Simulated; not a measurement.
## Tuning the hybrid under G0W0: CdS (Greenockite)

Wanted: the sensitivity of G0W0 for CdS (Greenockite) to the exact-exchange fraction.

Program: an electronic-structure code. Level of theory: G0W0 on a series of starts, plane waves, PAW. Results are calculated unless marked as measured.

**Experimental background.**

- Gap 2.44 eV: direct optical gap from Tauc plot of (alpha h nu)^2; UV-Vis diffuse reflectance, Tauc plot; powder (hydrothermally grown snowflake-like CdS powder, without cocatalyst) (“Electric double layer-mediated polarization field for optimizing photogenerated carrier dynamics and thermodynamics”, 2023, pmc:10275871).

- Gap 2.5809 ± 0.0002 eV: A gap, Gamma7c-Gamma9v, natural isotopic composition; exciton reflectance; bulk crystal (natural CdS) (quoted in “Isotope dependence of band-gap energy”, 2008, arxiv:0807.2152).

- Gap 2.5963 ± 0.0002 eV: B gap, Gamma7c-Gamma7v, natural isotopic composition; exciton reflectance; bulk crystal (natural CdS) (quoted in “Isotope dependence of band-gap energy”, 2008, arxiv:0807.2152).

## Step 1: Set-up

Symmetry: P6_3mc, No. 186, hexagonal system. Conventional cell: a = 4.137 Å, b = 4.137 Å, c = 6.714 Å, α = 90.00°, β = 90.00°, γ = 120.00°. Cd has 4 S at 2.52 to 2.53 Å nearest. Nearest to S lie 4 Cd at 2.52 to 2.53 Å. Farther neighbours and most contacts between anions are not listed.

The cell and positions come from the Crystallography Open Database and are kept as given unless a step says otherwise.

## Step 2: Start PBE

Now the one-shot GW correction: screening in the RPA, then the self-energy of the levels asked for. This step takes PAW set soft_1 files.

This step: G0W0 on PBE, plane waves, PAW; PAW set soft_1.

Input file input.yaml:

```yaml
crystal:
  lattice:
    - [4.137, 0.0, 0.0]
    - [-2.0685, 3.5827470955, 0.0]
    - [0.0, 0.0, 6.7144]
  atoms:
    - { symbol: Cd, position: [0.6666666667, 0.3333333333, 0.0] }
    - { symbol: Cd, position: [0.3333333333, 0.6666666667, 0.5] }
    - { symbol: S, position: [0.6666666667, 0.3333333333, 0.375] }
    - { symbol: S, position: [0.3333333333, 0.6666666667, 0.875] }
kpoints:
  mp_grid: { grid: [6, 6, 4] }
hamiltonian:
  xc: pbe
  pseudopotentials: { kind: paw, paw: { folder: soft_1 } }
scf:
  occupations: { method: fixed }
gw:
  n_empty_bands: 415
  ecut_chi: 150.0
  qp_bands: [v2, c2]
  qp_kpoints: band_edges
  screening: { model: contour_deformation }
```

Launch:

```bash
$ dft run input.yaml --threads 3 --pin off --max-ram 92160MiB --backend cuda --events-out ev --progress --plain --runs-dir out --devices 1 --max-vram 13GiB
```

Numbers of over 12 decimals in the logs are rounded to 6 here.

The log of the run:

```text
GPUs: using 1 of 1 available (devices: 1).
Engine: dft, x86_64-unknown-linux-gnu
Pseudopotentials: kind: paw
Pseudopotential: Cd, paw, valence charge 20, recommended cutoff 420 eV (normal), soft_1/Cd.paw
Pseudopotential: S, paw, valence charge 6, recommended cutoff 420 eV (normal), soft_1/S.paw
Functional definition: PBE
  parameter kappa = 0.804
  parameter beta = 0.066725
  exchange = pbe_x(kappa = kappa, mu = beta*pi^2/3)
  correlation = pbe_c(beta = beta)
device memory: the entry about to start is reckoned to put 1.0 GiB on a device that reports 44.0 GiB free (of which the cap on the GPU budget leaves the run 13.0 GiB)
GPU FFT provider: cuFFT
GPU libraries: cuBLAS 13.8.2, cuFFT 12.4.0, cuSOLVER 12.3.4
Crystal: 4 atoms, lattice volume = 99.520 Å³
Basis set: ecut = 420 eV, 1943 PW (Γ)
Bands: 32, of which v1, the nominal top of the filled ones, is band 26 counted from 1 (25 counted from 0)
Symmetry: 12 space group operations
Space group: P63mc (ITA 186), of the structure as read, at distance tolerance 4.6e-5 Å
k-points: 21 of 144 (time reversal used)
Non-local potential: Cd, projectors of the file, l = 0: 3, l = 1: 2, l = 2: 2, l = 3: 1
Non-local potential: S, projectors of the file, l = 0: 2, l = 1: 2, l = 2: 1
PAW form: soft (Blöchl's): semilocal exchange-correlation on the pseudo side does not see the compensation charge
PAW one-centre angular grid: Cd, 590 points (default); XC on 64 Gauss nodes
PAW one-centre angular grid: S, 110 points (default); XC on 64 Gauss nodes
Initial density: superposition of atomic densities (chi_scale 0.1, normalization cell, long waves kept (reshape's long-wave potential 0.00 eV rms))
Initial wavefunctions: pseudopotential atomic-orbital guess
GPU buffer pool allocated for 40500 grid points (all kernels)
GPU transforms: local potential and band sums: pruned to the plane-wave sphere, on 27×27×45
Functional: x = pbe(κ = 0.804, μ = 0.219515), c = pbe(β = 0.066725)
SCF iter   1: F=—  HF=-18315.916727 eV  |F-HF|=—  |Δ(HF+E_count)|=         —  Δρ=2.85e-2  dr2=7.10e-1  ethr=3.10e-3  ⟨swp⟩=4.9  Hψ=2383  notcnv=0  defer=81
preconditioner: auto → Resta (q_TF=auto, 2.449 Å⁻¹)  ε∞=4.5  [insulator: Δε(μ)=1.431 eV  Ē_g=11.892 eV  n_scr=22 (ndim 8)  ℏωp=22.3 eV  f_vac=0.073  ε∞_Penn≈4.5]
SCF iter   2: F=—  HF=-18315.769024 eV  |F-HF|=—  |Δ(HF+E_count)|=   1.48e-1  Δρ=1.38e-2  dr2=1.66e-1  ethr=1.37e-3  ⟨swp⟩=2.9  Hψ=1228  notcnv=0  defer=83
SCF iter   3: F=—  HF=-18315.759622 eV  |F-HF|=—  |Δ(HF+E_count)|=   9.40e-3  Δρ=4.64e-3  dr2=2.01e-2  ethr=3.19e-4  ⟨swp⟩=2.0  Hψ=799  notcnv=0  defer=83
SCF iter   4: F=—  HF=-18315.762383 eV  |F-HF|=—  |Δ(HF+E_count)|=   2.76e-3  Δρ=1.04e-3  dr2=1.51e-3  ethr=3.87e-5  ⟨swp⟩=2.0  Hψ=1005  notcnv=0  defer=83
SCF iter   5: F=—  HF=-18315.764005 eV  |F-HF|=—  |Δ(HF+E_count)|=   1.62e-3  Δρ=4.20e-4  dr2=2.30e-4  ethr=2.90e-6  ⟨swp⟩=2.6  Hψ=1054  notcnv=0  defer=83
SCF iter   6: F=—  HF=-18315.764533 eV  |F-HF|=—  |Δ(HF+E_count)|=   5.27e-4  Δρ=7.37e-5  dr2=6.01e-6  ethr=4.43e-7  ⟨swp⟩=2.0  Hψ=1073  notcnv=0  defer=83
SCF iter   7: F=—  HF=-18315.764557 eV  |F-HF|=—  |Δ(HF+E_count)|=   2.43e-5  Δρ=1.52e-5  dr2=2.93e-7  ethr=1.16e-8  ⟨swp⟩=2.0  Hψ=1058  notcnv=0  defer=58
SCF iter   8: F=-18315.764558 eV  HF=-18315.764558 eV  |F-HF|=3.89e-8  |Δ(HF+E_count)|=   8.70e-7  Δρ=3.95e-6  dr2=2.05e-8  ethr=1.92e-10  ⟨swp⟩=10.5  Hψ=3191  notcnv=0
SCF 1 converged in 8 iterations: F = -18315.764558 eV  dr2 = 2.05e-8
[...]
device memory: the entry about to start is reckoned to put 1.1 GiB (of the 1.1 GiB reckoned in all, the device holds 0.1 GiB already) on a device that reports 44.8 GiB free (of which the cap on the GPU budget leaves the run 12.9 GiB)
NSCF: frozen V_eff on 21 k-points, pencils in batches of 32, up to order 128
[...]
device memory: the entry about to start is reckoned to put 6.1 GiB on a device that reports 44.5 GiB free (of which the cap on the GPU budget leaves the run 13.0 GiB)
NSCF: frozen V_eff on 21 k-points
G₀W₀ screening: q 1/21
[... further progress lines ...]
SCF converged after 8 iterations
Free energy (F): -18315.764558 eV
Harris-Foulkes:  -18315.764558 eV  (|F-HF|=3.89e-8)
Internal energy: -18315.764558 eV  (E = F + TS)
E sigma→0 (E₀):  -18315.764558 eV
Fermi energy:    6.866836 eV
--- Per-component energies (eV) ---
  E_band       = -1014.964341
  E_kinetic    = 1092.679230
  E_local      = -8096.675241  (includes V_loc(G=0)·N_el)
  E_nonlocal   = 309.127467
  E_hartree    = 3685.361657
  E_xc         = -491.560541
  E_vxc        = -558.337911  (∫ρ·V_xc dr)
  E_paw        = -9415.002050  (= ΣΔE_a)
  E_vpaw       = -1132.477746  (= ΣTr[D̂ρ^β])
  E_aug_tail   = 0.000705  (compensation charges beyond the density's cutoff)
  E_ewald      = -5399.695785
  E_smearing   = -0.000000  (= −TS)
  E_closure    = -0.000000  (closes the sum)
  Σ components = -18315.764558   (vs F -18315.764558, Δ=0.00e0)
--- Band table (eV; the first three rows and the last of 21) ---
  k-point 0: bands = [... 22 lower, 6.0972, 6.8233, 6.8668, 6.8668, 8.0844, 9.6683, 13.3259, 13.3259, ... 2 higher]
  k-point 1: bands = [... 22 lower, 6.2033, 6.2033, 6.7469, 6.7469, 8.9700, 9.7430, 13.1724, 13.3954, ... 2 higher]
  k-point 2: bands = [... 22 lower, 6.4683, 6.4683, 6.4683, 6.4683, 9.7279, 9.7279, 13.0505, 13.0505, ... 2 higher]
  k-point 20: bands = [... 22 lower, 4.4523, 4.4523, 5.7454, 5.7454, 11.2753, 11.2753, 12.9577, 12.9577, ... 2 higher]
--- G₀W₀: contour deformation, 7 samples at zero and on the imaginary axis and 2 off it, 144 q-points, 415 empty bands' worth ---
  eigenvalues of the whole cell's RPA ε∞ on this k-mesh (on a slab, of 1 + 4πα/V) = 6.2485, 6.3219, 6.3219; static W/v taken at q = 0 is 0.158697
  bands read: the sum over 441 bands ends inside a degenerate multiplet in 8 slots, whose members it reads at an even weight; the widest, k=0: bands 441 to 442 (counted from 1) at 1/2 each
  gw.qp_kpoints: band_edges: 13 of 21 stored k-points solved, in 1 pass; an edge of the gap read off the rows below is read off those points alone
    valence top: of the k-points left out ik 12 came nearest to being solved in a further pass, in band 26 (counted from 1, as in the quasiparticle table): it holds the edge there only if its correction is more favourable than any solved in that band by at least 0.621 eV; those differ by 0.097 eV
    conduction bottom: of the k-points left out ik 12 came nearest to being solved in a further pass, in band 27 (counted from 1, as in the quasiparticle table): it holds the edge there only if its correction is more favourable than any solved in that band by at least 2.200 eV; those differ by 0.257 eV
    ik  band        ε_KS         Σx   Σc(E_QP)       V_xc       Z   E_QP_lin       E_QP  E_QP is
     0    25      6.8668   -20.8676     2.0605   -18.0768  0.7507     6.1192     6.1366  root
     0    26      6.8668   -20.8676     2.0605   -18.0768  0.7507     6.1192     6.1366  root
     0    27      8.0844    -8.7696    -3.5895   -12.4571  0.7940     8.1825     8.1823  root
     0    28      9.6683    -8.1843    -3.9993   -12.4441  0.7897     9.9303     9.9288  root
     1    25      6.7469   -20.6985     2.0996   -17.8563  0.7499     5.9858     6.0042  root
     1    26      6.7469   -20.6985     2.0996   -17.8563  0.7499     5.9858     6.0042  root
     1    27      8.9700    -9.8438    -3.4710   -13.4308  0.7831     9.0862     9.0859  root
     1    28      9.7430    -8.1668    -4.0168   -12.4397  0.7882    10.0005     9.9991  root
     2    25      6.4683   -20.3129     2.1815   -17.3625  0.7480     5.6786     5.6993  root
     2    26      6.4683   -20.3129     2.1815   -17.3625  0.7480     5.6786     5.6993  root
     2    27      9.7279    -8.6981    -3.9398   -12.8604  0.7828     9.9514     9.9504  root
     2    28      9.7279    -8.6981    -3.9398   -12.8604  0.7828     9.9514     9.9504  root
     3    25      6.6191   -20.3983     2.0958   -17.5498  0.7498     5.8472     5.8663  root
     3    26      6.6826   -20.6154     2.1205   -17.7451  0.7494     5.9138     5.9328  root
[...]
11    28     10.3524    -7.6772    -3.9319   -11.8157  0.7903    10.5600    10.5590  root
    20    25      5.7454   -19.2186     2.3624   -16.0364  0.7411     4.8990     4.9257  root
    20    26      5.7454   -19.2186     2.3624   -16.0364  0.7411     4.8990     4.9257  root
    20    27     11.2753    -8.3722    -4.2983   -13.0252  0.7788    11.6334    11.6300  root
    20    28     11.2753    -8.3722    -4.2983   -13.0252  0.7788    11.6334    11.6300  root
```

It took 53 s on 1 × NVIDIA H100 80GB HBM3 (shared by 6 runs) with 3 threads of AMD EPYC 7R13 (Zen 3), shared host; peak memory 2.1 GiB.

Numbers from this step:

```yaml
bands_summed: 441
rpa_eps_infinity_on_this_mesh_eigenvalues: 6.249, 6.322, 6.322
plane_waves_in_the_screening_matrix: 391
q_points_in_the_mesh: 144
g0w0_gap_on_the_mesh: 2.046 eV
k_of_the_valence_top: 0, 0, 0
k_of_the_conduction_bottom: 0, 0, 0
starting_gap_on_the_mesh: 1.218 eV
z_at_the_valence_top: 0.7507
z_at_the_conduction_bottom: 0.7940
least_direct_g0w0_gap_on_the_computed_points: 2.046 eV
```

The gap on the mesh goes from 1.22 eV to 2.05 eV, a correction of +0.83 eV. Between the two edge states, bare exchange in place of the xc potential would open the gap by 6.48 eV, and correlation takes back 5.65 eV.

## Step 3: Start PBE with 5 % screened exact exchange

The share of exact exchange in the start is moved, to follow start and result together. These starts are built on PBE, whatever the semilocal base run was.

This step: G0W0 on PBE, screened, (fraction 0.05, omega 0.2078 1/A), plane waves, PAW; PAW set soft_1.

input.yaml: that of step 2 with these lines changed.

```diff
@@ -13,3 +13,6 @@
 hamiltonian:
-  xc: pbe
+  xc:
+    exchange: pbe
+    correlation: pbe
+    exx: { coeff: 0.05, omega: 0.2078 }
   pseudopotentials: { kind: paw, paw: { folder: soft_1 } }
```

The log of the run:

```text
GPUs: using 1 of 1 available (devices: 1).
[...]
davidson cushion auto → on  (no smearing: the cushion is to keep the highest requested band from converging to the state above it; pin scf.eigensolver.cushion to override)
[...]
GPU FFT provider: cuFFT
GPU libraries: cuBLAS 13.8.2, cuFFT 12.4.0, cuSOLVER 12.3.4
Crystal: 4 atoms, lattice volume = 99.520 Å³
Basis set: ecut = 420 eV, 1943 PW (Γ)
Bands: 32, of which v1, the nominal top of the filled ones, is band 26 counted from 1 (25 counted from 0)
Symmetry: 12 space group operations
[...]
k-points: 21 of 144 (time reversal used)
[...]
GPU buffer pool allocated for 40500 grid points (all kernels)
[...]
SCF iter   1: F=—  HF=-18315.840752 eV  |F-HF|=—  |Δ(HF+E_count)|=         —  Δρ=2.81e-2  dr2=7.13e-1  ethr=1.00e-1  ⟨swp⟩=7.0  Hψ=2102  notcnv=0
[...]
0    25      6.7418   -20.8186     2.0053   -18.1408  0.7601     6.0591     6.0693  root
     0    26      6.7418   -20.8186     2.0053   -18.1408  0.7601     6.0591     6.0693  root
     0    27      8.1544    -8.6510    -3.5878   -12.3220  0.8025     8.2377     8.2376  root
     0    28      9.7535    -8.0969    -3.9667   -12.3005  0.7984     9.9914     9.9904  root
     1    25      6.6200   -20.6515     2.0415   -17.9256  0.7593     5.9248     5.9357  root
     1    26      6.6200   -20.6515     2.0415   -17.9256  0.7593     5.9248     5.9357  root
     1    27      9.0317    -9.6391    -3.4909   -13.2389  0.7924     9.1409     9.1406  root
     1    28      9.8292    -8.0777    -3.9841   -12.2935  0.7970    10.0617    10.0608  root
[...]
20    25      5.6033   -19.1871     2.2874   -16.1417  0.7508     4.8297     4.8452  root
    20    26      5.6033   -19.1871     2.2874   -16.1417  0.7508     4.8297     4.8452  root
    20    27     11.3754    -8.2568    -4.2428   -12.8202  0.7882    11.6981    11.6961  root
    20    28     11.3754    -8.2568    -4.2428   -12.8202  0.7882    11.6981    11.6961  root
[key lines of the parts left out:]
Free energy (F): -18317.494586 eV
Fermi energy:    6.741760 eV
```

It took 87 s on 1 × NVIDIA H100 80GB HBM3 (shared by 6 runs) with 3 threads; peak memory 2.5 GiB; 99 s of CPU time.

Numbers from this step:

* bands summed: 441
* RPA ε∞ on this mesh (eigenvalues): 5.718, 5.759, 5.759
* plane waves in the screening matrix: 391
* q-points in the mesh: 144
* G0W0 gap on the mesh: 2.168 eV
* k of the valence top: 0, 0, 0
* k of the conduction bottom: 0, 0, 0
* starting gap on the mesh: 1.413 eV
* Z at the valence top: 0.7601
* Z at the conduction bottom: 0.8025
* least direct G0W0 gap on the computed points: 2.168 eV

Against the run with 6×6×4 mesh, 415 empty bands, screening to 150 eV, PAW set soft_1 files on PBE, the gap moves by +0.12 eV, while the start moved by +0.20 eV.

## Step 4: Start PBE with 10 % screened exact exchange

This step: G0W0 on PBE, screened, (fraction 0.1, omega 0.2078 1/A), plane waves, PAW; PAW set soft_1.

input.yaml: that of step 3 with these lines changed.

```diff
@@ -16,3 +16,3 @@
     correlation: pbe
-    exx: { coeff: 0.05, omega: 0.2078 }
+    exx: { coeff: 0.1, omega: 0.2078 }
   pseudopotentials: { kind: paw, paw: { folder: soft_1 } }
```

The log of the run:

```text
GPUs: using 1 of 1 available (devices: 1).
[...]
GPU FFT provider: cuFFT
GPU libraries: cuBLAS 13.8.2, cuFFT 12.4.0, cuSOLVER 12.3.4
Crystal: 4 atoms, lattice volume = 99.520 Å³
Basis set: ecut = 420 eV, 1943 PW (Γ)
Bands: 32, of which v1, the nominal top of the filled ones, is band 26 counted from 1 (25 counted from 0)
Symmetry: 12 space group operations
[...]
k-points: 21 of 144 (time reversal used)
[...]
1    27      9.0971    -9.4457    -3.5052   -13.0475  0.8004     9.1938     9.1936  root
     1    28      9.9173    -7.9901    -3.9520   -12.1458  0.8045    10.1216    10.1210  root
[...]
20    25      5.4597   -19.1580     2.2216   -16.2509  0.7594     4.7642     4.7742  root
    20    26      5.4597   -19.1580     2.2216   -16.2509  0.7594     4.7642     4.7742  root
    20    27     11.4762    -8.1433    -4.1896   -12.6163  0.7964    11.7609    11.7596  root
    20    28     11.4762    -8.1433    -4.1896   -12.6163  0.7964    11.7609    11.7596  root
[key lines of the parts left out:]
Free energy (F): -18319.235797 eV
Fermi energy:    6.614551 eV
```

The job ended after 73 s (1 × NVIDIA H100 80GB HBM3 (shared by 6 runs) with 3 threads; peak memory 2.5 GiB; 83 s of CPU time).

Numbers from this step:

- bands summed: 441
- RPA ε∞ on this mesh (eigenvalues): 5.313, 5.333, 5.333
- plane waves in the screening matrix: 391
- G0W0 gap on the mesh: 2.284 eV
- k of the valence top: 0, 0, 0
- k of the conduction bottom: 0, 0, 0
- starting gap on the mesh: 1.613 eV
- least direct G0W0 gap on the computed points: 2.284 eV

Against the run with 6×6×4 mesh, 415 empty bands, screening to 150 eV, PAW set soft_1 files on PBE with 5 % screened exact exchange, the gap moves by +0.12 eV, while the start moved by +0.20 eV.

## Step 5: Start PBE with 30 % screened exact exchange

This step: G0W0 on PBE, screened, (fraction 0.3, omega 0.2078 1/A), plane waves, PAW; PAW set soft_1.

input.yaml: that of step 4 with these lines changed.

```diff
@@ -16,3 +16,3 @@
     correlation: pbe
-    exx: { coeff: 0.1, omega: 0.2078 }
+    exx: { coeff: 0.3, omega: 0.2078 }
   pseudopotentials: { kind: paw, paw: { folder: soft_1 } }
```

The log of the run:

```text
GPUs: using 1 of 1 available (devices: 1).
[...]
GPU FFT provider: cuFFT
GPU libraries: cuBLAS 13.8.2, cuFFT 12.4.0, cuSOLVER 12.3.4
Crystal: 4 atoms, lattice volume = 99.520 Å³
Basis set: ecut = 420 eV, 1943 PW (Γ)
Bands: 32, of which v1, the nominal top of the filled ones, is band 26 counted from 1 (25 counted from 0)
Symmetry: 12 space group operations
[...]
k-points: 21 of 144 (time reversal used)
[...]
1    27      9.3877    -8.7658    -3.5154   -12.2890  0.8253     9.3954     9.3954  root
     1    28     10.2852    -7.6531    -3.8223   -11.5444  0.8281    10.3543    10.3542  root
[...]
20    25      4.8713   -19.0614     1.9966   -16.7229  0.7873     4.5280     4.5295  root
    20    26      4.8713   -19.0614     1.9966   -16.7229  0.7873     4.5280     4.5295  root
    20    27     11.8830    -7.7073    -3.9896   -11.8144  0.8225    12.0007    12.0005  root
    20    28     11.8830    -7.7073    -3.9896   -11.8144  0.8225    12.0007    12.0005  root
[key lines of the parts left out:]
Free energy (F): -18326.307729 eV
Fermi energy:    6.085674 eV
```

Elapsed: 88 s, on 1 × NVIDIA H100 80GB HBM3 (shared by 6 runs) with 3 threads; peak memory 2.5 GiB.

This step gave:

| Item | Value |
| --- | --- |
| bands summed | 441 |
| RPA ε∞ on this mesh (eigenvalues) | 4.266, 4.266, 4.283 |
| plane waves in the screening matrix | 391 |
| G0W0 gap on the mesh | 2.716 eV |
| k of the valence top | 0, 0, 0 |
| k of the conduction bottom | 0, 0, 0 |
| starting gap on the mesh | 2.460 eV |
| least direct G0W0 gap on the computed points | 2.716 eV |

Against the run with 6×6×4 mesh, 415 empty bands, screening to 150 eV, PAW set soft_1 files on PBE with 10 % screened exact exchange, the gap moves by +0.43 eV, while the start moved by +0.85 eV.

[end of part 1 of 2]

[Paths, hosts, dates, memory and timing lines, banners, echoed tables and standing remarks are left out of the program output.]

[Logs are printed without paths, hosts, clocks, repeated set-up lines and the standing remarks that a program may print on its own settings, such as how far it seeks lower states.]

[Runs of the session that timed out or met a known fault of the program may be left out.]

[Cells called generated may have been cut or substituted from an entry of the Crystallography Open Database or the Materials Project.]

[Hosts, paths, dates, database ids (printed as entryN), source tags and the programs' standing remarks are cut or masked in the printed files.]
